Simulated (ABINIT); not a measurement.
## Converging GW for TiO2 (Pnma) in ABINIT

What does each rung of G0W0 on TiO2 (Pnma) cost, and what does it buy?

Calculated with ABINIT 10.8.3; LDA and many-body steps on it, plane waves.

### 1. The starting structure

It takes space group Pnma (No. 62, orthorhombic). Conventional cell: a = 5.987 Å, b = 3.773 Å, c = 9.073 Å, α = 90.00°, β = 90.00°, γ = 90.00°. Nearest to Ti lie 5 O at 1.79 to 2.00 Å. O has 3 Ti at 1.96 to 2.00 Å nearest. Nearest to O lie 2 Ti at 1.79 to 1.85 Å. Farther neighbours and most contacts between anions are not listed.

The cell and positions are those that the Materials Project relaxed with its own functionals (PBE, PBE+U or r2SCAN), kept fixed. This is not the form that TiO2 usually takes at ambient conditions.

### 2. Empty states on the mesh, 2×4×1 mesh, 458 bands

This step: ABINIT 10.8.3; DFT, LDA, plane waves, norm-conserving pseudopotentials.

The sums over transitions need many empty states on a uniform mesh; this step solves for them.

run.abi reads:

```
acell 3*1.0 Angstrom
rprim 
  5.986834770000 0.000000000000 0.000000000000
  0.000000000000 3.772993030000 0.000000000000
  0.000000000000 0.000000000000 9.073150710000
ntypat 2
znucl 22 8
natom 12
typat 1 1 1 1 2 2 2 2 2 2 2 2
xred 
  0.487873190000 0.250000000000 0.864147280000
  0.512126810000 0.750000000000 0.135852720000
  0.987873190000 0.250000000000 0.635852720000
  0.012126810000 0.750000000000 0.364147280000
  0.462318310000 0.750000000000 0.918317800000
  0.736100800000 0.250000000000 0.754532560000
  0.263899200000 0.750000000000 0.245467440000
  0.537681690000 0.250000000000 0.081682200000
  0.962318310000 0.750000000000 0.581682200000
  0.236100800000 0.250000000000 0.745467440000
  0.763899200000 0.750000000000 0.254532560000
  0.037681690000 0.250000000000 0.418317800000
pp_dirpath "pseudos"
pseudos "Ti.upf, O.upf"
ecut 38
ngkpt 2 4 1
nshiftk 1
shiftk 0 0 0
kptopt 1
chksymbreak 0
iscf -2
irdden 1
istwfk *1
nband 458
nbdbuf 40
tolwfr 1e-09
nstep 60
prtvol 0
indata_prefix "in"
outdata_prefix "out"
tmpdata_prefix "tmp"
```

Command:

```sh
OMP_NUM_THREADS=1 mpirun -n 6 abinit run.abi > log
```

Numbers of over 12 decimals in the logs are rounded to 6 here.

Log:

```text
.Version 10.8.3 of ABINIT. v10.8.2 released Aug 2026.

 Symmetries : space group Pn m a (# 62); Bravais oP (primitive ortho.)
[... echo of the input left out ...]
== DATASET  1 ==================================================================
-   mpi_nproc: 6, omp_nthreads: 1 (-1 if OMP is not activated)

--- !DatasetInfo
iteration_state: {dtset: 1, }
dimensions: {natom: 12, nkpt: 6, mband: 458, nsppol: 1, nspinor: 1, nspden: 1, mpw: 15496, }
cutoff_energies: {ecut:  38.0, pawecutdg:  -1.0, }
[...]
3.10941    3.12854    3.13180    3.13530    3.14491    3.15666    3.16682    3.17473
   3.17756    3.17907    3.18542    3.19399    3.19629    3.20159    3.21671    3.21906
   3.23300    3.25250
 prteigrs : prtvol=0 or 1, do not print more k-points.

== END DATASET(S) ==============================================================
================================================================================

 -outvars: echo values of variables after computation  --------
            nband         458
             nkpt           6
          spgroup          62
 [... the other variables as echoed above ...]

 Calculation completed.
```

It took 7.1 min on 6 MPI ranks of Arm Neoverse V2, shared host; peak memory 1.4 GiB; 42 min of CPU time.

This step gave:

| Item | Value |
| --- | --- |
| gap | 2.920 eV |
| k of the valence top | 0, 0.25, 0 |
| k of the conduction bottom | 0, 0, 0 |
| least direct gap | 3.115 eV |
| k points computed | 6 |
| lowest point of the top converged band, above the valence top | 80.8292 eV |

On this mesh the gap is 2.920 eV.

The density comes from a self-consistent run that is not shown.

### 3. Screening, 2×4×1 mesh, 121 bands, screening to 50.9 eV

The RPA dielectric matrix is built and inverted for each q.

This step: RPA screening on LDA, plane waves, norm-conserving pseudopotentials.

run.abi, as its differences from that of step 2:

```diff
@@ -30,10 +30,11 @@
 chksymbreak 0
-iscf -2
-irdden 1
 istwfk *1
-nband 458
-nbdbuf 40
-tolwfr 1e-09
-nstep 60
-prtvol 0
+occopt 1
+irdwfk 1
+optdriver 3
+nband 121
+ecuteps 1.87
+inclvkb 2
+awtr 1
+symchi 1
 indata_prefix "in"
```

Command:

```sh
OMP_NUM_THREADS=1 mpirun -n 8 abinit run.abi > log
```

Log:

```text
.Version 10.8.3 of ABINIT. v10.8.2 released Aug 2026.

 Symmetries : space group Pn m a (# 62); Bravais oP (primitive ortho.)
[... echo of the input left out ...]
== DATASET  1 ==================================================================
-   mpi_nproc: 8, omp_nthreads: 1 (-1 if OMP is not activated)

--- !DatasetInfo
iteration_state: {dtset: 1, }
dimensions: {natom: 12, nkpt: 6, mband: 121, nsppol: 1, nspinor: 1, nspden: 1, mpw: 15496, }
cutoff_energies: {ecut:  38.0, pawecutdg:  -1.0, }
electrons: {nelect:   9.60000000E+01, charge:   0.00000000E+00, occopt:   1.00000000E+00, tsmear:   1.00000000E-02, }

 SCREENING: Calculation of the susceptibility and dielectric matrices

 Based on a program developped by R.W. Godby, V. Olevano, G. Onida, and L. Reining.
 Incorporated in ABINIT by V. Olevano, G.-M. Rignanese, and M. Torrent.
.Using double precision arithmetic ; gwpc =  8

[... cell and pseudopotentials left out ...]
--------------------------------------------------------------------------------

 ==== K-mesh for the wavefunctions ====
 Number of points in the irreducible wedge :     6
[... list of points left out ...]
 Together with  8 symmetry operations and time-reversal symmetry
 yields     8 points in the full Brillouin Zone.

 ==== Q-mesh for the screening function ====
 Number of points in the irreducible wedge :     6
[... list of points left out ...]
 Together with  8 symmetry operations and time-reversal symmetry
 yields     8 points in the full Brillouin Zone.

 setmesh: FFT mesh size selected  =    48x   32x   72
          total number of points  =       110592

 vcoul_init : cutoff-mode = AUXILIARY_FUNCTION
 q-points for optical limit:   1
     1)      0.000010    0.000020    0.000030

- screening: taking advantage of time-reversal symmetry
- Maximum band index for partially occupied states nbvw = 48
- Remaining bands to be divided among processors   nbcw = 73
- Number of bands treated by each node ~9

 Number of electrons calculated from density =   96.0000; Expected =   96.0000
 average of density, n =  0.069412
 r_s =    1.5095
 omega_plasma =   25.4140 [eV]

 calculating chi0 at frequencies [eV] :
  1    0.000000E+00    0.000000E+00
  2    0.000000E+00    2.541395E+01

--------------------------------------------------------------------------------
  q-point number  1        q = ( 0.000000, 0.000000, 0.000000) [r.l.u.]
--------------------------------------------------------------------------------
[... chi0 elements left out ...]
 For q-point:  0.000010 0.000020 0.000030
  dielectric constant =   4.3288
  dielectric constant without local fields =   4.5015

  Average fulfillment of the sum rule on Im[epsilon] for q-point    1 :     37.50  [%]
[... wings left out ...]
  q-point number  2        q = ( 0.500000, 0.000000, 0.000000) [r.l.u.]
--------------------------------------------------------------------------------
[... chi0 elements left out ...]
  Average fulfillment of the sum rule on Im[epsilon] for q-point    2 :     41.81  [%]

 [... 4 further q-points ...]
```

Wall time 83 s (8 MPI ranks); peak memory 7.4 GiB; 11 min of CPU time.

Numbers from this step:

```yaml
eps_infinity_with_local_fields_on_this_mesh_along_the_program_s_q_direction: 4.329
the_same_without_local_fields: 4.502
plasma_frequency: 25.41 eV
plane_waves_in_the_screening_matrix: 177
```

Local fields lower ε∞ by 4 %. On a Γ-centred mesh this coarse the value itself is usually too large, while a short band sum pulls it down.

### 4. 121 bands, 50.9 eV

The self-energy is evaluated for the states that the input lists, and the levels follow from it, in one-shot runs by the linearised quasiparticle equation.

This step: G0W0 on LDA, plane waves, norm-conserving pseudopotentials.

run.abi, as its differences from that of step 3:

```diff
@@ -33,8 +33,23 @@
 irdwfk 1
-optdriver 3
+optdriver 4
 nband 121
+gwcalctyp 0
+ecutsigx 38
+symsigma 1
+nkptgw 5
+kptgw 
+  0.0000000000 0.2500000000 0.0000000000
+  0.0000000000 0.0000000000 0.0000000000
+  0.5000000000 0.0000000000 0.0000000000
+  0.0000000000 0.5000000000 0.0000000000
+  0.5000000000 0.5000000000 0.0000000000
+bdgw 
+  47 50
+  47 50
+  47 50
+  47 50
+  45 52
 ecuteps 1.87
-inclvkb 2
-awtr 1
-symchi 1
+irdscr 1
+ppmodel 1
 indata_prefix "in"
```

Log:

```text
.Version 10.8.3 of ABINIT. v10.8.2 released Aug 2026.

 Symmetries : space group Pn m a (# 62); Bravais oP (primitive ortho.)
[... echo of the input left out ...]
== DATASET  1 ==================================================================
-   mpi_nproc: 8, omp_nthreads: 1 (-1 if OMP is not activated)

--- !DatasetInfo
iteration_state: {dtset: 1, }
dimensions: {natom: 12, nkpt: 6, mband: 121, nsppol: 1, nspinor: 1, nspden: 1, mpw: 15496, }
cutoff_energies: {ecut:  38.0, pawecutdg:  -1.0, }
electrons: {nelect:   9.60000000E+01, charge:   0.00000000E+00, occopt:   1.00000000E+00, tsmear:   1.00000000E-02, }

 SIGMA: Calculation of the GW corrections

 Based on a program developped by R.W. Godby, V. Olevano, G. Onida, and L. Reining.
 Incorporated in ABINIT by V. Olevano, G.-M. Rignanese, and M. Torrent.
.Using double precision arithmetic ; gwpc =  8

[... cell and pseudopotentials left out ...]
--------------------------------------------------------------------------------

 ==== K-mesh for the wavefunctions ====
 Number of points in the irreducible wedge :     6
[... list of points left out ...]
 Together with  8 symmetry operations and time-reversal symmetry
 yields     8 points in the full Brillouin Zone.

 ==== Q-mesh for screening function ====
 Number of points in the irreducible wedge :     6
[... list of points left out ...]
 Together with  8 symmetry operations and time-reversal symmetry
 yields     8 points in the full Brillouin Zone.

 vcoul_init : cutoff-mode = AUXILIARY_FUNCTION
 q-points for optical limit:   1
     1)      0.000010    0.000020    0.000030
 setmesh: FFT mesh size selected  =    64x   40x   96
          total number of points  =       245760

 Number of electrons calculated from density =   96.0000; Expected =   96.0000
 average of density, n =  0.069412
 r_s =    1.5095
 omega_plasma =   25.4140 [eV]

 === KS Band Gaps ===
  >>>> For spin  1
   Minimum direct gap =   3.1145 [eV], located at k-point      :   0.0000  0.0000  0.0000
   Fundamental gap    =   2.9194 [eV], Top of valence bands at :   0.0000  0.2500  0.0000
                                       Bottom of conduction at :   0.0000  0.0000  0.0000
 SIGMA fundamental parameters:
 PLASMON POLE MODEL  1
 number of plane-waves for SigmaX                15455
 number of plane-waves for SigmaC and W            177
 number of plane-waves for wavefunctions         15455
 number of bands                                   121
 number of independent spin polarizations            1
 number of spinorial components                      1
 number of k-points in IBZ                           6
 number of q-points in IBZ                           6
 number of symmetry operations                       8
 number of k-points in BZ                            8
 number of q-points in BZ                            8
 number of frequencies for dSigma/dE                 9
 frequency step for dSigma/dE [eV]                0.25
 number of omega for Sigma on real axis              0
 max omega for Sigma on real axis  [eV]           0.00
 zcut for avoiding poles [eV]                     0.10

 EPSILON^-1 parameters (SCR file):
 dimension of the eps^-1 matrix on file            177
 dimension of the eps^-1 matrix used               177
 number of plane-waves for wavefunctions         15455
 number of bands                                   121
 number of q-points in IBZ                           6
 number of frequencies                               2
 number of real frequencies                          1
 number of imag frequencies                          1

 matrix elements of self-energy operator (all in [eV])

 Perturbative Calculation

--- !SelfEnergy_ee
iteration_state: {dtset: 1, }
kpoint     : [   0.000,    0.250,    0.000, ]
spin       : 1
KS_gap     :    3.266
QP_gap     :    5.612
Delta_QP_KS:    2.346
data: !SigmaeeData |
     Band     E0 <VxcDFT>   SigX SigC(E0)      Z dSigC/dE  Sig(E)    E-E0       E
       47  -0.485 -19.509 -24.407   4.864   0.754  -0.325 -19.534  -0.026  -0.511
       48  -0.184 -19.393 -24.386   4.941   0.751  -0.331 -19.432  -0.039  -0.223
       49   3.082 -19.624 -12.068  -4.552   0.768  -0.302 -17.317   2.307   5.389
       50   3.236 -20.176 -12.301  -4.772   0.761  -0.313 -17.814   2.363   5.599

--- !SelfEnergy_ee
iteration_state: {dtset: 1, }
kpoint     : [   0.000,    0.000,    0.000, ]
spin       : 1
KS_gap     :    3.114
QP_gap     :    5.548
Delta_QP_KS:    2.433
data: !SigmaeeData |
     Band     E0 <VxcDFT>   SigX SigC(E0)      Z dSigC/dE  Sig(E)    E-E0       E
       47  -0.389 -19.230 -24.173   4.863   0.752  -0.330 -19.290  -0.060  -0.450
       48  -0.379 -19.215 -24.292   4.921   0.751  -0.331 -19.332  -0.117  -0.496
[...]
--- !SelfEnergy_ee
iteration_state: {dtset: 1, }
kpoint     : [   0.500,    0.000,    0.000, ]
spin       : 1
KS_gap     :    3.812
QP_gap     :    6.223
Delta_QP_KS:    2.411
data: !SigmaeeData |
     Band     E0 <VxcDFT>   SigX SigC(E0)      Z dSigC/dE  Sig(E)    E-E0       E
[...]
--- !SelfEnergy_ee
iteration_state: {dtset: 1, }
kpoint     : [   0.000,    0.500,    0.000, ]
spin       : 1
KS_gap     :    3.595
QP_gap     :    5.956
Delta_QP_KS:    2.361
data: !SigmaeeData |
     Band     E0 <VxcDFT>   SigX SigC(E0)      Z dSigC/dE  Sig(E)    E-E0       E
[...]
--- !SelfEnergy_ee
iteration_state: {dtset: 1, }
kpoint     : [   0.500,    0.500,    0.000, ]
spin       : 1
KS_gap     :    4.093
QP_gap     :    6.482
Delta_QP_KS:    2.389
data: !SigmaeeData |
     Band     E0 <VxcDFT>   SigX SigC(E0)      Z dSigC/dE  Sig(E)    E-E0       E
[...]
50   3.519 -20.620 -12.651  -4.848   0.755  -0.325 -18.264   2.356   5.874
       51   3.519 -20.620 -12.651  -4.848   0.755  -0.325 -18.264   2.356   5.874
       52   3.519 -20.620 -12.651  -4.848   0.755  -0.325 -18.264   2.356   5.874

== END DATASET(S) ==============================================================
================================================================================

 -outvars: echo values of variables after computation  --------
           etotal      0.0000000000E+00
            nband         121
             nkpt           6
          spgroup          62
 [... the other variables as echoed above ...]

 Calculation completed.
```

It took 12 s on 8 MPI ranks; peak memory 3.3 GiB; 96 s of CPU time.

Numbers from this step:

| Quantity | Value |
| --- | --- |
| G0W0 gap on the mesh | 5.275 eV |
| starting gap on the mesh | 2.920 eV |
| k of the valence top | 0, 0.25, 0 |
| k of the conduction bottom | 0, 0, 0 |
| Z at the valence top | 0.751 |
| Z at the conduction bottom | 0.766 |
| least direct G0W0 gap on the computed points | 5.502 eV |

The gap on the mesh goes from 2.92 eV to 5.27 eV, a correction of +2.36 eV.

### 5. Screening, 2×4×1 mesh, 159 bands, screening to 67.5 eV

This step: RPA screening on LDA, plane waves, norm-conserving pseudopotentials.

run.abi, as its differences from that of step 4:

```diff
@@ -33,23 +33,8 @@
 irdwfk 1
-optdriver 4
-nband 121
-gwcalctyp 0
-ecutsigx 38
-symsigma 1
-nkptgw 5
-kptgw 
-  0.0000000000 0.2500000000 0.0000000000
-  0.0000000000 0.0000000000 0.0000000000
-  0.5000000000 0.0000000000 0.0000000000
-  0.0000000000 0.5000000000 0.0000000000
-  0.5000000000 0.5000000000 0.0000000000
-bdgw 
-  47 50
-  47 50
-  47 50
-  47 50
-  45 52
-ecuteps 1.87
-irdscr 1
-ppmodel 1
+optdriver 3
+nband 159
+ecuteps 2.48
+inclvkb 2
+awtr 1
+symchi 1
 indata_prefix "in"
```

Log:

```text
.Version 10.8.3 of ABINIT. v10.8.2 released Aug 2026.

 Symmetries : space group Pn m a (# 62); Bravais oP (primitive ortho.)
[... echo of the input left out ...]
== DATASET  1 ==================================================================
-   mpi_nproc: 8, omp_nthreads: 1 (-1 if OMP is not activated)

--- !DatasetInfo
iteration_state: {dtset: 1, }
dimensions: {natom: 12, nkpt: 6, mband: 159, nsppol: 1, nspinor: 1, nspden: 1, mpw: 15496, }
cutoff_energies: {ecut:  38.0, pawecutdg:  -1.0, }
electrons: {nelect:   9.60000000E+01, charge:   0.00000000E+00, occopt:   1.00000000E+00, tsmear:   1.00000000E-02, }

 SCREENING: Calculation of the susceptibility and dielectric matrices

 Based on a program developped by R.W. Godby, V. Olevano, G. Onida, and L. Reining.
 Incorporated in ABINIT by V. Olevano, G.-M. Rignanese, and M. Torrent.
.Using double precision arithmetic ; gwpc =  8

[... cell and pseudopotentials left out ...]
--------------------------------------------------------------------------------

 ==== K-mesh for the wavefunctions ====
 Number of points in the irreducible wedge :     6
[... list of points left out ...]
 Together with  8 symmetry operations and time-reversal symmetry
 yields     8 points in the full Brillouin Zone.

 ==== Q-mesh for the screening function ====
 Number of points in the irreducible wedge :     6
[... list of points left out ...]
 Together with  8 symmetry operations and time-reversal symmetry
 yields     8 points in the full Brillouin Zone.

 setmesh: FFT mesh size selected  =    48x   32x   72
          total number of points  =       110592

 vcoul_init : cutoff-mode = AUXILIARY_FUNCTION
 q-points for optical limit:   1
     1)      0.000010    0.000020    0.000030

- screening: taking advantage of time-reversal symmetry
- Maximum band index for partially occupied states nbvw = 48
- Remaining bands to be divided among processors   nbcw = 111
- Number of bands treated by each node ~13

 Number of electrons calculated from density =   96.0000; Expected =   96.0000
 average of density, n =  0.069412
 r_s =    1.5095
 omega_plasma =   25.4140 [eV]

 calculating chi0 at frequencies [eV] :
  1    0.000000E+00    0.000000E+00
  2    0.000000E+00    2.541395E+01

--------------------------------------------------------------------------------
  q-point number  1        q = ( 0.000000, 0.000000, 0.000000) [r.l.u.]
--------------------------------------------------------------------------------
[... chi0 elements left out ...]
 For q-point:  0.000010 0.000020 0.000030
  dielectric constant =   4.3244
  dielectric constant without local fields =   4.5449

  Average fulfillment of the sum rule on Im[epsilon] for q-point    1 :     45.25  [%]
[... wings left out ...]
  q-point number  2        q = ( 0.500000, 0.000000, 0.000000) [r.l.u.]
--------------------------------------------------------------------------------
[... chi0 elements left out ...]
  Average fulfillment of the sum rule on Im[epsilon] for q-point    2 :     49.70  [%]

 [... 4 further q-points ...]
```

Elapsed: 2 min, on 8 MPI ranks; peak memory 7.8 GiB; 16 min of CPU time.

This step gave:

| Quantity | Value |
| --- | --- |
| ε∞ with local fields, on this mesh, along the program's q direction | 4.324 |
| the same without local fields | 4.545 |
| plasma frequency | 25.41 eV |
| plane waves in the screening matrix | 269 |

(Part 1 of 2 ends here.)

[Paths, hosts, dates, memory and timing lines, banners, echoed tables and standing remarks are left out of the program output.]

[Logs are printed without paths, hosts, clocks, repeated set-up lines and the standing remarks that a program may print on its own settings, such as how far it seeks lower states.]

[Runs of the session that timed out or met a known fault of the program may be left out.]

[Hosts, paths, dates, database ids (printed as entryN), source tags and the programs' standing remarks are cut or masked in the printed files.]

[G0W0 gaps are taken among the corrected bands and points alone; a level outside them can change the order at an edge.]

[Where the unnamed code stands beside ABINIT at settings called matched, ABINIT's density can come from a denser mesh and the files from another edition; pairs whose starting gaps differed by over 0.03 eV were left out, so agreement reads better than it is.]
